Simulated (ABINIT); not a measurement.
Diamond (Fd-3m, 2 atoms a cell), treated twice.

The structure is cubic, space group Fd-3m (No. 227). Conventional cell: a = 3.567 Å, b = 3.567 Å, c = 3.567 Å, α = 90.00°, β = 90.00°, γ = 90.00°. C has 4 C at 1.54 Å nearest.

```
C
1.0
     0.00000    1.78337    1.78337
     1.78337    0.00000    1.78337
     1.78337    1.78337    0.00000
C
2
Direct
  0.00000 0.00000 0.00000
  0.25000 0.25000 0.25000
```

The cell and positions come from the Crystallography Open Database and are kept as given unless a step says otherwise.

The first (ABINIT, G0W0 on LDA, norm-conserving files, 6×6×6 mesh, 39 bands, screening to 149.7 eV, Godby-Needs plasmon pole) moved the gap on the mesh from 4.16 eV to 5.60 eV.

Question: What gap does the second give (ABINIT, G0W0 on LDA, norm-conserving files, 6×6×6 mesh, 291 bands, screening to 598.7 eV, Godby-Needs plasmon pole)?

5.72 eV, that is +0.13 eV from the first. More bands and a higher cutoff deepen the correlation part, unequally for the two edges.

The 6×6×6 mesh is coarse for this cell, which bears on the long-range parts of exchange and screening.

Measured cost of this study's runs, whether or not they are used above (ABINIT, LDA, C, 2 atoms, cutoff 37 Ha), all on 4 MPI ranks of Arm Neoverse V1, shared host:

| run | k-mesh | bands | screening cutoff | frequencies | wall time |
| --- | --- | --- | --- | --- | --- |
| SCF | 10×10×10 | – | – | – | 3.6 s |
| states at fixed density | 6×6×6 | 299 | – | – | 5 s |
| screening | 6×6×6 | 39 | 5.5 Ha | plasmon pole | 5.8 s |
| G0W0 self-energy | 6×6×6 | 39 | 5.5 Ha | plasmon pole | 2.9 s |
| screening | 6×6×6 | 291 | 22 Ha | plasmon pole | 3.4 min |
| G0W0 self-energy | 6×6×6 | 291 | 22 Ha | plasmon pole | 3.6 min |

Each time is that of one step. Some steps read the files of earlier runs, which need not all be listed here.

[Paths, hosts, dates, memory and timing lines, banners, echoed tables and standing remarks are left out of the program output.]

[Logs are printed without paths, hosts, clocks, repeated set-up lines and the standing remarks that a program may print on its own settings, such as how far it seeks lower states.]

[Runs of the session that timed out or met a known fault of the program may be left out.]

[Hosts, paths, dates, database ids (printed as entryN), source tags and the programs' standing remarks are cut or masked in the printed files.]

[G0W0 gaps are taken among the corrected bands and points alone; a level outside them can change the order at an edge.]

[Where the unnamed code stands beside ABINIT at settings called matched, ABINIT's density can come from a denser mesh and the files from another edition; pairs whose starting gaps differed by over 0.03 eV were left out, so agreement reads better than it is.]
